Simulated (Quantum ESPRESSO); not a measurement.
## BN: deformation potentials from strained cells

What does a small strain do to the gap and valleys of BN? The cell was relaxed beforehand at this level; its volume lies 7.6 % under that of the starting entry.

Method: DFT LDA, scalar-relativistic, plane waves, GBRV ultrasoft pseudopotentials, in Quantum ESPRESSO 7.5.

## Step 1: Starting point

Symmetry: Fmm2, No. 42, orthorhombic system. The conventional cell has a = 2.493 Å, b = 6.516 Å, c = 4.311 Å, α = 90.00°, β = 90.00°, γ = 90.00°. Nearest to B lie 3 N at 1.44 Å. Nearest to N lie 3 B at 1.44 Å. Farther neighbours and most contacts between anions are not listed.

## Step 2: Ground state

The self-consistent density of the unstrained cell, on which its band runs build.

Contents of scf.in:

```
&control
   calculation = 'scf'
   prefix = 'x'
   outdir = './tmp'
   pseudo_dir = './pseudo'
   tprnfor = .true.
   tstress = .true.
/
&system
   ibrav = 0
   nat = 2
   ntyp = 2
   ecutwfc = 45.0
   ecutrho = 270.0
   occupations = 'fixed'
   nbnd = 6
/
&electrons
   conv_thr = 1.0d-12
   mixing_beta = 0.7
   electron_maxstep = 100
/
ATOMIC_SPECIES
 B      10.8100  B.upf
 N      14.0070  N.upf
CELL_PARAMETERS angstrom
     0.000000000    3.257937797    2.155669083
     1.246631954    0.000000000    2.155669083
     1.246631954    3.257937797    0.000000000
ATOMIC_POSITIONS crystal
 B      0.000133308   0.000133308   0.999866692
 N      0.666566692   0.666566692   0.333433308
K_POINTS automatic
 10 10 10 0 0 0
```

Command:

```console
$ OMP_NUM_THREADS=1 mpirun -n 4 pw.x -nk 4 -in scf.in > scf.out
```

What it wrote:

```text
Program PWSCF v.7.5

     This program is part of the open-source Quantum ESPRESSO suite
     for quantum simulation of materials; please cite
         "P. Giannozzi et al., J. Phys.:Condens. Matter 21 395502 (2009);
         "P. Giannozzi et al., J. Phys.:Condens. Matter 29 465901 (2017);
         "P. Giannozzi et al., J. Chem. Phys. 152 154105 (2020);
     in publications or presentations arising from this work. More details at

     Message from routine setup:
[...]
Total force =     0.000002     Total SCF correction =     0.000000

     Computing stress (Cartesian axis) and pressure

          total   stress  (Ry/bohr**3)                   (kbar)     P=        0.78
   0.00000436   0.00000000   0.00000000            0.64        0.00        0.00
  -0.00000000   0.00000700   0.00000000           -0.00        1.03        0.00
   0.00000000  -0.00000000   0.00000452            0.00       -0.00        0.66

     Writing all to output data dir ./tmp/x.save/ :
     XML data file, charge density, pseudopotentials, collected wavefunctions

   JOB DONE.
[key lines of the parts left out:]
!    total energy              =     -26.73386607 Ry
convergence has been achieved in  13 iterations
```

Run time: 6.6 s. Hardware: 4 MPI ranks of AMD EPYC 7R13 (Zen 3), shared host; peak memory 0.08 GiB; 25 s of CPU time.

This step gave:

| Quantity | Value |
| --- | --- |
| free energy | -363.7328 eV |
| energy per atom | -181.8664 eV |
| volume per atom | 8.755 Å³ |
| pressure | 0.07767 GPa |
| gap on the ground-state mesh | 3.326 eV |

At this level the gap is 3.33 eV on the k-mesh of the self-consistent run, which can miss the band edges.

## Step 3: Effective masses

Central differences along 13 directions give the curvature at each extremum. Two step lengths are used, which the caption names.

Contents of bands.in:

```
&control
  verbosity = 'high'
   calculation = 'bands'
   prefix = 'x'
   outdir = './tmp'
   pseudo_dir = './pseudo'
/
&system
  nbnd = 12
   ibrav = 0
   nat = 2
   ntyp = 2
   ecutwfc = 45.0
   ecutrho = 270.0
   occupations = 'fixed'
/
&electrons
  diago_full_acc = .true.
  diago_thr_init = 1.0d-9
   conv_thr = 1.0d-12
   mixing_beta = 0.7
   electron_maxstep = 100
/
ATOMIC_SPECIES
 B      10.8100  B.upf
 N      14.0070  N.upf
CELL_PARAMETERS angstrom
     0.000000000    3.257937797    2.155669083
     1.246631954    0.000000000    2.155669083
     1.246631954    3.257937797    0.000000000
ATOMIC_POSITIONS crystal
 B      0.000133308   0.000133308   0.999866692
 N      0.666566692   0.666566692   0.333433308
K_POINTS crystal
 159
   0.000000000 -0.500000000 -0.500000000 1
   0.000000000 -0.492063694 -0.492063694 1
   0.020740676 -0.500000000 -0.479259324 1
   0.013723416 -0.486276584 -0.500000000 1
   0.014665873 -0.494388185 -0.479722312 1
  -0.014665873 -0.494388185 -0.509054057 1
   0.009703920 -0.484684264 -0.494388185 1
  -0.009703920 -0.504092105 -0.494388185 1
      [... 151 more points cut here ...]
```

Command:

```console
$ OMP_NUM_THREADS=1 mpirun -n 4 pw.x -nk 4 -in bands.in > bands.out
```

What it wrote:

```text
[banner, memory and clock lines left out]
Program PWSCF v.7.5

     Atomic positions and unit cell read from directory:
     ./tmp/x.save/

     Message from routine setup:
     using ibrav=0 with symmetry is DISCOURAGED, use correct ibrav instead

     G-vector sticks info

     bravais-lattice index     =            0
     lattice parameter (alat)  =       7.3823  a.u.
     unit-cell volume          =     118.1652 (a.u.)^3
     number of atoms/cell      =            2
     number of atomic types    =            2
     number of electrons       =         8.00
[...]
25.5498  26.4982  30.8301  31.2919

          k =-1.5668 0.0249 0.0000 (   614 PWs)   bands (ev):

    -9.5054  -3.9837   0.5389   3.1233   8.2652  14.8183  19.5787  23.9717
    25.6054  26.5079  30.8189  31.1846

          k =-1.5668 0.0000 0.0249 (   614 PWs)   bands (ev):

    -9.5158  -3.9649   0.5425   3.0954   8.2858  14.8197  19.5863  24.0304
    25.5598  26.4804  30.8174  31.2882

     [... levels at further points cut ...]
          k = 0.9836 0.0490-0.0261 (   600 PWs)   bands (ev):

    -9.0415  -3.3361  -2.0909   4.6120   9.0746  16.6523  17.6791  21.3461
    22.8499  25.9885  26.5607  32.5383

     XML data file, pseudopotentials, collected wavefunctions
```

Run time: 5.5 s. Hardware: 4 MPI ranks; peak memory 0.08 GiB; 21 s of CPU time.

Numbers from this step:

```yaml
gap: 3.221 eV
least_direct_gap_at_the_extrema: 4.998 eV
```

Principal masses from central differences at 0.008 and 0.03 1/Å; none where several bands meet, where no mass tensor could be fitted or where the gap at the point is too small for a parabola; 0.04 and 0.08 1/Å away from Γ, extrapolated to zero step, since the plane-wave count jumps with k; further search points (duplicates, points on the flank of a listed extremum, points without a mass tensor) are left out. Band extrema:

```
      band               point      k1      k2       k3  valleys in the zone  degeneracy  E - E_VBM (eV)  direct gap there (eV)  m1 (m_e)  m2 (m_e)  m3 (m_e)  DOS mass of one valley (m_e)  conductivity mass (m_e)  non-parabolicity (1/eV)
conduction                   T       0    -0.5     -0.5                    1           1           3.221                  5.139      0.21     0.739      2.28                         0.708                    0.458                        -
   valence  (-0.5,-0.63,-0.13)  0.4994  0.3657  -0.1349                    2           1               0                  4.998     0.649     0.786      1.83                         0.977                    0.893                        -
```

The refined gap is 3.221 eV, 104 meV under the value on the ground-state mesh, which misses an extremum.

## Step 4: Ground state of the strained cell: uniform, +1 %

Uniform scaling of the cell gives the volume potentials and the stiffness against it.

The cell differs from the one that the last finished run ended in (a 3.907 → 3.946 Å, b 2.490 → 2.515 Å, c 3.488 → 3.523 Å).

Contents of relax.in:

```
&control
   calculation = 'relax'
   prefix = 'x'
   outdir = './tmp'
   pseudo_dir = './pseudo'
   tprnfor = .true.
   tstress = .true.
   forc_conv_thr = 1.5d-04
   etot_conv_thr = 1.0d-06
   nstep = 40
/
&system
   ibrav = 0
   nat = 2
   ntyp = 2
   ecutwfc = 45.0
   ecutrho = 270.0
   occupations = 'fixed'
   nbnd = 6
/
&electrons
   conv_thr = 1.0d-10
   mixing_beta = 0.7
   electron_maxstep = 100
/
&ions
/
ATOMIC_SPECIES
 B      10.8100  B.upf
 N      14.0070  N.upf
CELL_PARAMETERS angstrom
     0.000000000    3.290517175    2.177225774
     1.259098274    0.000000000    2.177225774
     1.259098274    3.290517175    0.000000000
ATOMIC_POSITIONS crystal
 B      0.000133308   0.000133308   0.999866692
 N      0.666566692   0.666566692   0.333433308
K_POINTS automatic
 8 8 8 0 0 0
```

Command:

```console
$ OMP_NUM_THREADS=1 mpirun -n 4 pw.x -nk 4 -in relax.in > relax.out
```

What it wrote:

```text
[banner, memory and clock lines left out]
Program PWSCF v.7.5

     Message from routine setup:
     using ibrav=0 with symmetry is DISCOURAGED, use correct ibrav instead

     G-vector sticks info

     bravais-lattice index     =            0
     lattice parameter (alat)  =       7.4561  a.u.
     unit-cell volume          =     121.7458 (a.u.)^3
     number of atoms/cell      =            2
     number of atomic types    =            2
     number of electrons       =         8.00
[...]
Energy error            =      4.0E-09 Ry
     Gradient error          =      4.4E-05 Ry/Bohr

     bfgs converged in   1 scf cycles and   0 bfgs steps
     (criteria: energy <  1.0E-06 Ry, force <  1.5E-04 Ry/Bohr)

     End of BFGS Geometry Optimization

     Final energy             =     -26.7330082122 Ry
Begin final coordinates

ATOMIC_POSITIONS (crystal)
B                0.0001333080        0.0001333080        0.9998666920
N                0.6665666920        0.6665666920        0.3334333080
End final coordinates

     XML data file, charge density, pseudopotentials, collected wavefunctions
[key lines of the parts left out:]
!    total energy              =     -26.73300821 Ry
convergence has been achieved in  10 iterations
```

Run time: 4.1 s. Hardware: 4 MPI ranks; peak memory 0.13 GiB; 15 s of CPU time.

No atom moved by 0.005 Å in the relaxation.

A gap read on the k-mesh alone can miss the band edges.

## Step 5: Strained cell: uniform, +1 %

The levels at the band extrema in this cell.

Contents of bands.in:

```
&control
  verbosity = 'high'
   calculation = 'bands'
   prefix = 'x'
   outdir = './tmp'
   pseudo_dir = './pseudo'
/
&system
  nbnd = 10
   ibrav = 0
   nat = 2
   ntyp = 2
   ecutwfc = 45.0
   ecutrho = 270.0
   occupations = 'fixed'
/
&electrons
  diago_full_acc = .true.
  diago_thr_init = 1.0d-9
   conv_thr = 1.0d-10
   mixing_beta = 0.7
   electron_maxstep = 100
/
ATOMIC_SPECIES
 B      10.8100  B.upf
 N      14.0070  N.upf
CELL_PARAMETERS angstrom
     0.000000000    3.290517175    2.177225774
     1.259098274    0.000000000    2.177225774
     1.259098274    3.290517175    0.000000000
ATOMIC_POSITIONS crystal
 B      0.000133308   0.000133308   0.999866692
 N      0.666566692   0.666566692   0.333433308
K_POINTS crystal
 3
   0.000000000  0.500000000  0.500000000 1
  -0.499363930  0.365718335 -0.133640869 1
  -0.499363930 -0.365723061  0.134917735 1
```

Command:

```console
$ OMP_NUM_THREADS=1 mpirun -n 4 pw.x -nk 4 -in bands.in > bands.out
```

What it wrote:

```text
[banner, memory and clock lines left out]
Program PWSCF v.7.5

     Atomic positions and unit cell read from directory:
     ./tmp/x.save/

     Message from routine setup:
     using ibrav=0 with symmetry is DISCOURAGED, use correct ibrav instead

     Message from routine divide_et_impera:
     suboptimal parallelization: some nodes have no k-points

     G-vector sticks info

     bravais-lattice index     =            0
     lattice parameter (alat)  =       7.4561  a.u.
     unit-cell volume          =     121.7458 (a.u.)^3
     number of atoms/cell      =            2
[...]
Computing kpt #:     1  of     1 on this pool

     ethr =  1.00E-09,  avg # of iterations = 20.7

     End of band structure calculation

          k = 1.5668 0.0000 0.0000 (   626 PWs)   bands (ev):

    -9.7056  -4.1551   0.3026   2.8931   7.9618  14.2221  19.0485  23.2721
    24.8954  25.6543

          k = 1.1461-0.5988-0.0000 (   618 PWs)   bands (ev):

    -9.3504  -3.6873  -2.1813   4.7386   9.6530  16.5585  17.8943  18.4729
    21.0236  23.9576

          k = 0.4208 0.0008-0.9061 (   618 PWs)   bands (ev):

    -9.3504  -3.6873  -2.1813   4.7386   9.6530  16.5585  17.8943  18.4729
    21.0236  23.9576

     XML data file, pseudopotentials, collected wavefunctions
```

The job ended after 1.9 s (4 MPI ranks; peak memory 0.13 GiB; 6.5 s of CPU time).

From the highest filled level of the list; bands 1 to 4 are filled. Levels at the listed points:

```
     k1       k2       k3  band 2 (eV)  band 3 (eV)  band 4 (eV)  band 5 (eV)  band 6 (eV)  band 7 (eV)
      0      0.5      0.5       -8.894       -4.436       -1.845        3.223        9.483        14.31
-0.4994   0.3657  -0.1336       -8.426        -6.92            0        4.914        11.82        13.16
-0.4994  -0.3657   0.1349       -8.426        -6.92            0        4.914        11.82        13.16
```

## Step 6: Ground state of the strained cell: uniform, -1 %

The same strain reversed: the difference of the two runs gives the linear term.

The cell differs from the one that the last finished run ended in (a 3.946 → 3.867 Å, b 2.515 → 2.465 Å, c 3.523 → 3.453 Å).

relax.in, as its differences from that of step 4:

```diff
@@ -31,5 +31,5 @@
 CELL_PARAMETERS angstrom
-     0.000000000    3.290517175    2.177225774
-     1.259098274    0.000000000    2.177225774
-     1.259098274    3.290517175    0.000000000
+     0.000000000    3.225358419    2.134112392
+     1.234165634    0.000000000    2.134112392
+     1.234165634    3.225358419    0.000000000
 ATOMIC_POSITIONS crystal
```

Command:

```console
$ OMP_NUM_THREADS=1 mpirun -n 4 pw.x -nk 4 -in relax.in > relax.out
```

What it wrote:

```text
[banner, memory and clock lines left out]
Program PWSCF v.7.5

     Message from routine setup:
     using ibrav=0 with symmetry is DISCOURAGED, use correct ibrav instead

     G-vector sticks info

     bravais-lattice index     =            0
     lattice parameter (alat)  =       7.3085  a.u.
     unit-cell volume          =     114.6556 (a.u.)^3
     number of atoms/cell      =            2
     number of atomic types    =            2
     number of electrons       =         8.00
[...]
Energy error            =      5.6E-09 Ry
     Gradient error          =      5.3E-05 Ry/Bohr

     bfgs converged in   1 scf cycles and   0 bfgs steps
     (criteria: energy <  1.0E-06 Ry, force <  1.5E-04 Ry/Bohr)

     End of BFGS Geometry Optimization

     Final energy             =     -26.7328664880 Ry
Begin final coordinates

ATOMIC_POSITIONS (crystal)
B                0.0001333080        0.0001333080        0.9998666920
N                0.6665666920        0.6665666920        0.3334333080
End final coordinates

     XML data file, charge density, pseudopotentials, collected wavefunctions
[key lines of the parts left out:]
!    total energy              =     -26.73286649 Ry
convergence has been achieved in   9 iterations
```

The job ended after 3.3 s (4 MPI ranks; peak memory 0.13 GiB; 12 s of CPU time).

Hardly anything moved in the relaxation; the energy changed by under 0.2 meV an atom.

## Step 7: Strained cell: uniform, -1 %

bands.in, as its differences from that of step 5:

```diff
@@ -27,5 +27,5 @@
 CELL_PARAMETERS angstrom
-     0.000000000    3.290517175    2.177225774
-     1.259098274    0.000000000    2.177225774
-     1.259098274    3.290517175    0.000000000
+     0.000000000    3.225358419    2.134112392
+     1.234165634    0.000000000    2.134112392
+     1.234165634    3.225358419    0.000000000
 ATOMIC_POSITIONS crystal
```

Command:

```console
$ OMP_NUM_THREADS=1 mpirun -n 4 pw.x -nk 4 -in bands.in > bands.out
```

What it wrote:

```text
[banner, memory and clock lines left out]
Program PWSCF v.7.5

     Atomic positions and unit cell read from directory:
     ./tmp/x.save/

     Message from routine setup:
     using ibrav=0 with symmetry is DISCOURAGED, use correct ibrav instead

     Message from routine divide_et_impera:
     suboptimal parallelization: some nodes have no k-points

     G-vector sticks info

     bravais-lattice index     =            0
     lattice parameter (alat)  =       7.3085  a.u.
     unit-cell volume          =     114.6556 (a.u.)^3
     number of atoms/cell      =            2
[...]
Computing kpt #:     1  of     1 on this pool

     ethr =  1.00E-09,  avg # of iterations = 22.0

     End of band structure calculation

          k = 1.5668 0.0000 0.0000 (   600 PWs)   bands (ev):

    -9.2950  -3.8008   0.7844   3.3506   8.5601  15.4313  20.1458  24.8404
    26.2402  27.3883

          k = 1.1461-0.5988-0.0000 (   602 PWs)   bands (ev):

    -8.9150  -3.4103  -1.7134   5.3436  10.4261  17.5832  18.8804  19.3339
    22.3720  25.6792

          k = 0.4208 0.0008-0.9061 (   602 PWs)   bands (ev):

    -8.9150  -3.4103  -1.7134   5.3436  10.4261  17.5832  18.8804  19.3339
    22.3720  25.6792

     XML data file, pseudopotentials, collected wavefunctions
```

Elapsed: 1.7 s, on 4 MPI ranks; peak memory 0.13 GiB; 6 s of CPU time.

From the highest filled level of the list; bands 1 to 4 are filled. Levels at the listed points:

```
     k1       k2       k3  band 2 (eV)  band 3 (eV)  band 4 (eV)  band 5 (eV)  band 6 (eV)  band 7 (eV)
      0      0.5      0.5       -9.145       -4.559       -1.993        3.216        10.09         14.8
-0.4994   0.3657  -0.1336       -8.754       -7.057            0        5.082        12.24        13.54
-0.4994  -0.3657   0.1349       -8.754       -7.057            0        5.082        12.24        13.54
```

## Step 8: Ground state of the strained cell: along x, +1 %

A stretch along x gives the potentials and stresses for that axis.

The cell differs from the one that the last finished run ended in (a 3.867 → 3.907 Å, b 2.465 → 2.496 Å, c 3.453 → 3.493 Å).

relax.in, as its differences from that of step 6:

```diff
@@ -31,5 +31,5 @@
 CELL_PARAMETERS angstrom
-     0.000000000    3.225358419    2.134112392
-     1.234165634    0.000000000    2.134112392
-     1.234165634    3.225358419    0.000000000
+     0.000000000    3.257937797    2.155669083
+     1.259098274    0.000000000    2.155669083
+     1.259098274    3.257937797    0.000000000
 ATOMIC_POSITIONS crystal
```

Command:

```console
$ OMP_NUM_THREADS=1 mpirun -n 4 pw.x -nk 4 -in relax.in > relax.out
```

What it wrote:

```text
[banner, memory and clock lines left out]
Program PWSCF v.7.5

     Message from routine setup:
     using ibrav=0 with symmetry is DISCOURAGED, use correct ibrav instead

     G-vector sticks info

     bravais-lattice index     =            0
     lattice parameter (alat)  =       7.3823  a.u.
     unit-cell volume          =     119.3469 (a.u.)^3
     number of atoms/cell      =            2
     number of atomic types    =            2
     number of electrons       =         8.00
[...]
Gradient error          =      1.3E-05 Ry/Bohr

     bfgs converged in   4 scf cycles and   3 bfgs steps
     (criteria: energy <  1.0E-06 Ry, force <  1.5E-04 Ry/Bohr)

     End of BFGS Geometry Optimization

     Final energy             =     -26.7335155708 Ry

     File ./tmp/x.bfgs deleted, as requested
Begin final coordinates

ATOMIC_POSITIONS (crystal)
B                0.0004868066        0.0004868066        0.9995131934
N                0.6662131934        0.6662131934        0.3337868066
End final coordinates

     XML data file, charge density, pseudopotentials, collected wavefunctions
[key lines of the parts left out:]
!    total energy              =     -26.73351557 Ry
convergence has been achieved in   3 iterations
```

Run time: 7.4 s. Hardware: 4 MPI ranks; peak memory 0.13 GiB; 29 s of CPU time.

Hardly anything moved in the relaxation; the energy changed by under 0.2 meV an atom.

(Continued in part 2 of 3.)

[Launcher and loader lines and one remark on files are left out of these logs.]

[Logs are printed without paths, hosts, clocks, repeated set-up lines and the standing remarks that a program may print on its own settings, such as how far it seeks lower states.]

[Hosts, paths, dates, database ids (printed as entryN), source tags and the programs' standing remarks are cut or masked in the printed files.]
